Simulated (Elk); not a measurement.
# Optical spectrum of ZnSe (Stilleite), level by level, part 2 of 2

How far do the settings move the optical read-outs of ZnSe (Stilleite)?

Elk 11.2.3 (patched build); DFT, PBE, all-electron APW+lo, Dirac cores, scalar-relativistic bands, independent-particle optical response without local fields.

So far. Step 8 (Scissors of 1.5 eV): ε∞ goes from 7.74 to 6.10, at about the same cost with the bands' step included (this step alone took 2.1 s, against 2.1 s).

### 9. Scissors of 2 eV

The input, elk.in:

```
tasks
  121

optcomp
  1 1

xctype
  20

nempty
  12

lorbcnd
  .true.

rgkmax
  7.0

swidth
  0.0055124

wplot
  400 100 0
  0.0 0.51449

scissor
  0.073499

sppath
  './'

avec
  0.000000000000 5.355105891965 5.355105891965
  5.355105891965 0.000000000000 5.355105891965
  5.355105891965 5.355105891965 0.000000000000

atoms
  2
  'Se.in'
  1
  0.750000000000 0.750000000000 0.750000000000   0.000 0.000 0.000
  'Zn.in'
  1
  0.000000000000 0.000000000000 0.000000000000   0.000 0.000 0.000

ngridk
  11 11 11
```

Run with:

```
$ OMP_NUM_THREADS=4 elk
```

Log:

```text
┌─────────────────────────────────┐
│ Elk code version 11.2.3 started │
└─────────────────────────────────┘

Info(readinput): the functional depends on the density's gradient
 muffin-tin radial points multiplied by    2.00000
 (not where nrmtscf is given)

┌────────────────────┐
│ Current task : 121 │
└────────────────────┘
Info(checkmt): changed muffin-tin radius of species 1 (Se) from   2.4000 to   2.2938
Info(checkmt): changed muffin-tin radius of species 2 (Zn) from   2.4000 to   2.2938

Info(findsymcrys): atomic basis shift (lattice) :
  0.2500000000      0.2500000000      0.2500000000
See GEOMETRY.OUT for new atomic positions

Info(dielectric):
 dielectric tensor written to EPSILON_ij.OUT
 optical conductivity written to SIGMA_ij.OUT
 for components
  i = 1, j = 1

┌──────────────────┐
│ Elk code stopped │
└──────────────────┘
```

Run time: 2.1 s. Hardware: 4 threads of Arm Neoverse V1, shared host; peak memory 0.04 GiB; 8.8 s of CPU time.

Read-outs, printed or worked out from the files:

| Item | Value |
| --- | --- |
| electronic dielectric constant ε∞, mean over x, y and z (by symmetry where fewer were run) | 5.740 |
| main peak of Im epsilon, first axis | 7.352 eV |

The Im ε has structure finer than the step of the table below, so its rows give means over 0.25 eV, whole bins alone (the curve runs from 0 to 14.0 eV). Peaks (eV: height): base run 3.360: 7.40, 3.990: 8.55, 5.355: 14.2, 7.000: 8.74; scissors of 2 eV 5.355: 7.40, 5.985: 8.56, 7.350: 14.2, 8.995: 8.74.

The runs together. Table of Im ε by photon energy; means over each step:

| photon energy (eV) | base run | scissors of 2 eV |
| --- | --- | --- |
| 0.25 | 0.0393 | 0.00789 |
| 0.50 | 0.0883 | 0.0160 |
| 0.75 | 0.171 | 0.0245 |
| 1.00 | 0.418 | 0.0338 |
| 1.25 | 1.12 | 0.0441 |
| 1.50 | 0.719 | 0.0559 |
| 1.75 | 0.836 | 0.0702 |
| 2.00 | 2.07 | 0.0882 |
| 2.25 | 1.62 | 0.113 |
| 2.50 | 1.98 | 0.151 |
| 2.75 | 2.58 | 0.226 |
| 3.00 | 3.12 | 0.466 |
| 3.25 | 5.70 | 1.16 |
| 3.50 | 5.67 | 0.757 |
| 3.75 | 5.95 | 0.869 |
| 4.00 | 8.10 | 2.10 |
| 4.25 | 6.14 | 1.64 |
| 4.50 | 6.02 | 2.01 |
| 4.75 | 7.70 | 2.60 |
| 5.00 | 8.96 | 3.14 |
| 5.25 | 12.2 | 5.72 |
| 5.50 | 13.1 | 5.69 |
| 5.75 | 12.3 | 5.96 |
| 6.00 | 11.3 | 8.12 |
| 6.25 | 7.31 | 6.15 |
| 6.50 | 5.86 | 6.03 |
| 6.75 | 6.26 | 7.71 |
| 7.00 | 8.41 | 8.97 |
| 7.25 | 7.42 | 12.2 |
| 7.50 | 7.43 | 13.1 |
| 7.75 | 5.76 | 12.3 |
| 8.00 | 4.66 | 11.3 |
| 8.25 | 4.40 | 7.33 |
| 8.50 | 3.72 | 5.87 |
| 8.75 | 3.32 | 6.27 |
| 9.00 | 2.78 | 8.42 |
| 9.25 | 2.46 | 7.43 |
| 9.50 | 2.61 | 7.44 |
| 9.75 | 2.16 | 5.76 |
| 10.00 | 2.28 | 4.66 |
| 10.25 | 2.29 | 4.41 |
| 10.50 | 1.87 | 3.72 |
| 10.75 | 1.63 | 3.32 |
| 11.00 | 1.46 | 2.78 |
| 11.25 | 1.37 | 2.46 |
| 11.50 | 1.31 | 2.62 |
| 11.75 | 1.46 | 2.17 |
| 12.00 | 1.34 | 2.28 |
| 12.25 | 1.07 | 2.29 |
| 12.50 | 0.958 | 1.88 |
| 12.75 | 0.912 | 1.63 |
| 13.00 | 0.914 | 1.46 |
| 13.25 | 0.869 | 1.37 |
| 13.50 | 0.749 | 1.31 |
| 13.75 | 0.761 | 1.46 |

ε∞ goes from 7.74 to 5.74, at about the same cost with the bands' step included (this step alone took 2.1 s, against 2.1 s).

### 10. Scissors of 3 eV

Changes to elk.in since step 9:

```diff
@@ -26,3 +26,3 @@
 scissor
-  0.073499
+  0.110248
```

Run with:

```
$ OMP_NUM_THREADS=4 elk
```

Log:

```text
┌─────────────────────────────────┐
│ Elk code version 11.2.3 started │
└─────────────────────────────────┘

Info(readinput): the functional depends on the density's gradient
 muffin-tin radial points multiplied by    2.00000
 (not where nrmtscf is given)

┌────────────────────┐
│ Current task : 121 │
└────────────────────┘
Info(checkmt): changed muffin-tin radius of species 1 (Se) from   2.4000 to   2.2938
Info(checkmt): changed muffin-tin radius of species 2 (Zn) from   2.4000 to   2.2938

Info(findsymcrys): atomic basis shift (lattice) :
  0.2500000000      0.2500000000      0.2500000000
See GEOMETRY.OUT for new atomic positions

Info(dielectric):
 dielectric tensor written to EPSILON_ij.OUT
 optical conductivity written to SIGMA_ij.OUT
 for components
  i = 1, j = 1

┌──────────────────┐
│ Elk code stopped │
└──────────────────┘
```

Run time: 2.1 s. Hardware: 4 threads; peak memory 0.04 GiB; 8.8 s of CPU time.

Read-outs, printed or worked out from the files:

| Quantity | Value |
| --- | --- |
| electronic dielectric constant ε∞, mean over x, y and z (by symmetry where fewer were run) | 5.164 |
| main peak of Im epsilon, first axis | 8.352 eV |

The Im ε has structure finer than the step of the table below, so its rows give means over 0.5 eV, whole bins alone (the curve runs from 0 to 14.0 eV). Peaks (eV: height): base run 3.36: 7.40, 3.99: 8.55, 5.35: 14.2, 7.00: 8.74; scissors of 3 eV 6.37: 7.41, 7.00: 8.57, 8.36: 14.2, 10.01: 8.74.

The runs together. Table of Im ε by photon energy; means over each step:

| photon energy (eV) | base run | scissors of 3 eV |
| --- | --- | --- |
| 0.5 | 0.0922 | 0.00995 |
| 1.0 | 0.512 | 0.0206 |
| 1.5 | 0.833 | 0.0327 |
| 2.0 | 1.71 | 0.0476 |
| 2.5 | 1.99 | 0.0677 |
| 3.0 | 3.37 | 0.0987 |
| 3.5 | 5.86 | 0.163 |
| 4.0 | 7.33 | 0.567 |
| 4.5 | 6.24 | 0.878 |
| 5.0 | 9.23 | 1.75 |
| 5.5 | 13.1 | 2.02 |
| 6.0 | 10.6 | 3.40 |
| 6.5 | 6.01 | 5.87 |
| 7.0 | 7.82 | 7.35 |
| 7.5 | 7.04 | 6.26 |
| 8.0 | 4.75 | 9.25 |
| 8.5 | 3.82 | 13.1 |
| 9.0 | 2.80 | 10.6 |
| 9.5 | 2.49 | 6.02 |
| 10.0 | 2.26 | 7.83 |
| 10.5 | 1.92 | 7.05 |
| 11.0 | 1.45 | 4.75 |
| 11.5 | 1.35 | 3.83 |
| 12.0 | 1.33 | 2.81 |
| 12.5 | 0.965 | 2.50 |
| 13.0 | 0.911 | 2.26 |
| 13.5 | 0.774 | 1.92 |

ε∞ goes from 7.74 to 5.16, at about the same cost with the bands' step included (this step alone took 2.1 s, against 2.1 s).

### 11. RPA with local fields

The induced potential is part of this response.

This step: DFT, PBE, all-electron APW+lo, Dirac cores, scalar-relativistic bands, RPA, optical limit (Elk 11.2.3 (patched build)).

Changes to elk.in since step 10:

```diff
@@ -1,3 +1,9 @@
 tasks
-  121
+  320
+
+fxctype
+  1
+
+gmaxrf
+  2.0
 
@@ -25,5 +31,2 @@
 
-scissor
-  0.110248
-
 sppath
```

Run with:

```
$ OMP_NUM_THREADS=4 elk
```

Log:

```text
┌─────────────────────────────────┐
│ Elk code version 11.2.3 started │
└─────────────────────────────────┘

Info(readinput): the functional depends on the density's gradient
 muffin-tin radial points multiplied by    2.00000
 (not where nrmtscf is given)

┌────────────────────┐
│ Current task : 320 │
└────────────────────┘
Info(checkmt): changed muffin-tin radius of species 1 (Se) from   2.4000 to   2.2938
Info(checkmt): changed muffin-tin radius of species 2 (Zn) from   2.4000 to   2.2938

Info(findsymcrys): atomic basis shift (lattice) :
  0.2500000000      0.2500000000      0.2500000000
See GEOMETRY.OUT for new atomic positions

Info(tddftlr):
 Dielectric tensor written to EPSILON_TDDFT_ij.OUT
 Inverse written to EPSINV_TDDFT_ij.OUT
 Macroscopic part written to EPSM_TDDFT_ij.OUT
 for components
  i = 1, j = 1

 Faraday angle parameters Δδ and Δβ written to FARADAY.OUT
 MOKE Kerr angle written to KERR_TDDFT.OUT
 Magnetic linear dichroism (MLD) spectrum written to MLD.OUT

 Note that the q-vector is zero and therefore the head of the
 tensor is a 3 × 3 matrix and the wings are 3 × ngrf matrices

┌──────────────────┐
│ Elk code stopped │
└──────────────────┘
```

Run time: 6.3 min. Hardware: 4 threads; peak memory 0.12 GiB; 23 min of CPU time.

Read-outs, printed or worked out from the files:

* electronic dielectric constant ε∞, mean over x, y and z (by symmetry where fewer were run): 6.949

The runs together. The Im ε by photon energy; read off at these points:

| photon energy (eV) | base run | RPA with local fields |
| --- | --- | --- |
| 0.000 | 0 | - |
| 0.250 | 0.0389 | 0.0365 |
| 0.500 | 0.0871 | 0.0823 |
| 0.750 | 0.167 | 0.159 |
| 1.000 | 0.387 | 0.377 |
| 1.250 | 1.28 | 1.27 |
| 1.500 | 0.664 | 0.647 |
| 1.750 | 0.775 | 0.743 |
| 2.000 | 2.31 | 2.25 |
| 2.250 | 1.48 | 1.42 |
| 2.500 | 1.98 | 1.88 |
| 2.750 | 2.53 | 2.37 |
| 3.000 | 3.01 | 2.77 |
| 3.250 | 5.78 | 5.20 |
| 3.360 | 7.40 | 6.83 |
| 3.500 | 5.35 | 5.00 |
| 3.750 | 5.80 | 5.13 |
| 4.000 | 8.53 | 7.71 |
| 4.250 | 5.97 | 5.50 |
| 4.500 | 5.99 | 5.25 |
| 4.750 | 7.73 | 6.40 |
| 5.000 | 8.86 | 7.10 |
| 5.250 | 12.3 | 9.08 |
| 5.355 | 14.2 | 10.9 |
| 5.500 | 12.7 | 10.0 |
| 5.750 | 12.3 | 10.2 |
| 6.000 | 11.8 | 10.3 |
| 6.250 | 7.19 | 6.50 |
| 6.500 | 5.87 | 4.63 |
| 6.750 | 5.99 | 4.17 |
| 7.000 | 8.74 | 5.94 |
| 7.250 | 7.30 | 5.68 |
| 7.500 | 7.68 | 6.12 |
| 7.750 | 5.64 | 5.28 |
| 8.000 | 4.65 | 4.35 |
| 8.250 | 4.52 | 3.95 |
| 8.500 | 3.64 | 3.59 |
| 8.750 | 3.36 | 3.32 |
| 9.000 | 2.79 | 2.92 |
| 9.250 | 2.40 | 2.32 |
| 9.500 | 2.68 | 2.58 |
| 9.750 | 2.13 | 2.13 |
| 10.000 | 2.30 | 2.03 |
| 10.250 | 2.33 | 2.28 |
| 10.500 | 1.84 | 1.95 |
| 10.750 | 1.63 | 1.87 |
| 11.000 | 1.48 | 1.57 |
| 11.250 | 1.37 | 1.47 |
| 11.500 | 1.29 | 1.35 |
| 11.750 | 1.49 | 1.46 |
| 12.000 | 1.34 | 1.54 |
| 12.250 | 1.06 | 1.29 |
| 12.500 | 0.959 | 1.12 |
| 12.750 | 0.908 | 1.04 |
| 13.000 | 0.909 | 0.985 |
| 13.250 | 0.876 | 1.01 |
| 13.500 | 0.738 | 0.798 |
| 13.750 | 0.773 | 0.845 |

ε∞ goes from 7.74 to 6.95, at 16 times the base run's time with the bands' step included (this step alone took 6.3 min, against 2.1 s).

### 12. RPA with local fields with scissors of 0.5 eV

Changes to elk.in since step 11:

```diff
@@ -31,2 +31,5 @@
 
+scissor
+  0.018375
+
 sppath
```

Run with:

```
$ OMP_NUM_THREADS=4 elk
```

Log:

```text
┌─────────────────────────────────┐
│ Elk code version 11.2.3 started │
└─────────────────────────────────┘

Info(readinput): the functional depends on the density's gradient
 muffin-tin radial points multiplied by    2.00000
 (not where nrmtscf is given)

┌────────────────────┐
│ Current task : 320 │
└────────────────────┘
Info(checkmt): changed muffin-tin radius of species 1 (Se) from   2.4000 to   2.2938
Info(checkmt): changed muffin-tin radius of species 2 (Zn) from   2.4000 to   2.2938

Info(findsymcrys): atomic basis shift (lattice) :
  0.2500000000      0.2500000000      0.2500000000
See GEOMETRY.OUT for new atomic positions

Info(tddftlr):
 Dielectric tensor written to EPSILON_TDDFT_ij.OUT
 Inverse written to EPSINV_TDDFT_ij.OUT
 Macroscopic part written to EPSM_TDDFT_ij.OUT
 for components
  i = 1, j = 1

 Faraday angle parameters Δδ and Δβ written to FARADAY.OUT
 MOKE Kerr angle written to KERR_TDDFT.OUT
 Magnetic linear dichroism (MLD) spectrum written to MLD.OUT

 Note that the q-vector is zero and therefore the head of the
 tensor is a 3 × 3 matrix and the wings are 3 × ngrf matrices

┌──────────────────┐
│ Elk code stopped │
└──────────────────┘
```

The job ended after 6.2 min (4 threads; peak memory 0.12 GiB).

Read-outs, printed or worked out from the files:

* electronic dielectric constant ε∞, mean over x, y and z (by symmetry where fewer were run): 6.360
* main peak of Im epsilon, first axis: 5.872 eV

The runs together. The Im ε by photon energy; read off at these points:

| photon energy (eV) | base run | RPA with local fields with scissors of 0.5 eV |
| --- | --- | --- |
| 0.00 | 0 | - |
| 0.50 | 0.0871 | 0.0426 |
| 1.00 | 0.387 | 0.110 |
| 1.50 | 0.664 | 0.395 |
| 2.00 | 2.31 | 0.661 |
| 2.50 | 1.98 | 2.25 |
| 3.00 | 3.01 | 1.89 |
| 3.36 | 7.40 | 2.66 |
| 3.50 | 5.35 | 2.78 |
| 4.00 | 8.53 | 5.04 |
| 4.50 | 5.99 | 7.73 |
| 5.00 | 8.86 | 5.27 |
| 5.35 | 14.2 | 7.05 |
| 5.50 | 12.7 | 7.12 |
| 5.88 | 11.8 | 11.0 |
| 6.00 | 11.8 | 10.1 |
| 6.50 | 5.87 | 10.3 |
| 7.00 | 8.74 | 4.64 |
| 7.50 | 7.68 | 5.95 |
| 8.00 | 4.65 | 6.15 |
| 8.50 | 3.64 | 4.37 |
| 9.00 | 2.79 | 3.61 |
| 9.50 | 2.68 | 2.94 |
| 10.00 | 2.30 | 2.60 |
| 10.50 | 1.84 | 2.05 |
| 11.00 | 1.48 | 1.97 |
| 11.50 | 1.29 | 1.58 |
| 12.00 | 1.34 | 1.36 |
| 12.50 | 0.959 | 1.55 |
| 13.00 | 0.909 | 1.12 |
| 13.50 | 0.738 | 0.992 |

ε∞ goes from 7.74 to 6.36, at 16 times the base run's time with the bands' step included (this step alone took 6.2 min, against 2.1 s). Kernel and scissors change together here, so their effects are mixed.

### 13. RPA with local fields with scissors of 1 eV

Changes to elk.in since step 12:

```diff
@@ -32,3 +32,3 @@
 scissor
-  0.018375
+  0.036749
```

Run with:

```
$ OMP_NUM_THREADS=4 elk
```

Log:

```text
┌─────────────────────────────────┐
│ Elk code version 11.2.3 started │
└─────────────────────────────────┘

Info(readinput): the functional depends on the density's gradient
 muffin-tin radial points multiplied by    2.00000
 (not where nrmtscf is given)

┌────────────────────┐
│ Current task : 320 │
└────────────────────┘
Info(checkmt): changed muffin-tin radius of species 1 (Se) from   2.4000 to   2.2938
Info(checkmt): changed muffin-tin radius of species 2 (Zn) from   2.4000 to   2.2938

Info(findsymcrys): atomic basis shift (lattice) :
  0.2500000000      0.2500000000      0.2500000000
See GEOMETRY.OUT for new atomic positions

Info(tddftlr):
 Dielectric tensor written to EPSILON_TDDFT_ij.OUT
 Inverse written to EPSINV_TDDFT_ij.OUT
 Macroscopic part written to EPSM_TDDFT_ij.OUT
 for components
  i = 1, j = 1

 Faraday angle parameters Δδ and Δβ written to FARADAY.OUT
 MOKE Kerr angle written to KERR_TDDFT.OUT
 Magnetic linear dichroism (MLD) spectrum written to MLD.OUT

 Note that the q-vector is zero and therefore the head of the
 tensor is a 3 × 3 matrix and the wings are 3 × ngrf matrices

┌──────────────────┐
│ Elk code stopped │
└──────────────────┘
```

It took 6.3 min on 4 threads; peak memory 0.12 GiB; 23 min of CPU time.

This step gave:

```
electronic dielectric constant ε∞, mean over x, y and z (by symmetry where fewer were run) : 5.903
main peak of Im epsilon, first axis                                                        : 6.372 eV
```

The runs together. Im ε against photon energy; read off at these points:

| photon energy (eV) | base run | RPA with local fields with scissors of 1 eV |
| --- | --- | --- |
| 0.00 | 0 | - |
| 0.50 | 0.0871 | 0.0273 |
| 1.00 | 0.387 | 0.0619 |
| 1.50 | 0.664 | 0.124 |
| 2.00 | 2.31 | 0.407 |
| 2.50 | 1.98 | 0.672 |
| 3.00 | 3.01 | 2.27 |
| 3.36 | 7.40 | 1.52 |
| 3.50 | 5.35 | 1.90 |
| 4.00 | 8.53 | 2.79 |
| 4.50 | 5.99 | 5.05 |
| 5.00 | 8.86 | 7.76 |
| 5.35 | 14.2 | 5.19 |
| 5.50 | 12.7 | 5.28 |
| 6.00 | 11.8 | 7.13 |
| 6.37 | 5.99 | 11.0 |
| 6.50 | 5.87 | 10.1 |
| 7.00 | 8.74 | 10.4 |
| 7.50 | 7.68 | 4.66 |
| 8.00 | 4.65 | 5.97 |
| 8.50 | 3.64 | 6.17 |
| 9.00 | 2.79 | 4.40 |
| 9.50 | 2.68 | 3.63 |
| 10.00 | 2.30 | 2.96 |
| 10.50 | 1.84 | 2.62 |
| 11.00 | 1.48 | 2.06 |
| 11.50 | 1.29 | 1.98 |
| 12.00 | 1.34 | 1.59 |
| 12.50 | 0.959 | 1.37 |
| 13.00 | 0.909 | 1.57 |
| 13.50 | 0.738 | 1.13 |

ε∞ goes from 7.74 to 5.90, at 16 times the base run's time with the bands' step included (this step alone took 6.3 min, against 2.1 s). Kernel and scissors change together here, so their effects are mixed.

### 14. Cost and result

Times include the step that made the bands; memory is that of the last step alone.

Times are for 4 threads of Arm Neoverse V1, shared host. The runs compared:

| no. | run | electronic dielectric constant ε∞, mean over x, y and z (by symmetry where fewer were run) | time | memory (GiB) |
| --- | --- | --- | --- | --- |
| 1 | independent particles | 7.736 | 25 s | 0.04 |
| 2 | scissors of 0.25 eV | 7.375 | 25 s | 0.04 |
| 3 | scissors of 0.5 eV | 7.06 | 25 s | 0.04 |
| 4 | scissors of 0.75 eV | 6.781 | 25 s | 0.04 |
| 5 | scissors of 1 eV | 6.532 | 25 s | 0.04 |
| 6 | scissors of 1.5 eV | 6.101 | 25 s | 0.04 |
| 7 | scissors of 2 eV | 5.740 | 25 s | 0.04 |
| 8 | scissors of 3 eV | 5.164 | 25 s | 0.04 |
| 9 | RPA with local fields | 6.949 | 6.7 min | 0.12 |
| 10 | RPA with local fields with scissors of 0.5 eV | 6.360 | 6.6 min | 0.12 |
| 11 | RPA with local fields with scissors of 1 eV | 5.903 | 6.7 min | 0.12 |

### 15. What came out

```
electronic dielectric constant ε∞, mean over x, y and z (by symmetry where fewer were run) (independent particles) : 7.74
```

ε∞ moves most in “scissors of 3 eV” (-33 %), “scissors of 2 eV” (-26 %) and “RPA with local fields with scissors of 1 eV” (-24 %). On the mesh the gap is 1.27 eV and the least direct gap 1.27 eV. Across the runs of step 14 the electronic dielectric constant ε∞, mean over x, y and z (by symmetry where fewer were run) runs from 5.16 (scissors of 3 eV) to 7.74 (independent particles), while the wall time spans a factor of 16. In the base spectrum excitons and phonon-assisted transitions are missing, and so are local fields; PBE gaps are as a rule too small, which pulls the onset down and ε∞ up. In the base run the sum runs over mesh points 0.17 Å⁻¹ apart with no interpolation, so peaks are partly noise of the mesh; over so small a direct gap single mesh points weigh heavily, so ε∞, n and their changes from run to run can be far off.

[Machine, clock and banner lines and Python warnings are left out of the logs.]

[Logs are printed without paths, hosts, clocks, repeated set-up lines and the standing remarks that a program may print on its own settings, such as how far it seeks lower states.]

[Hosts, paths, dates, database ids (printed as entryN), source tags and the programs' standing remarks are cut or masked in the printed files.]
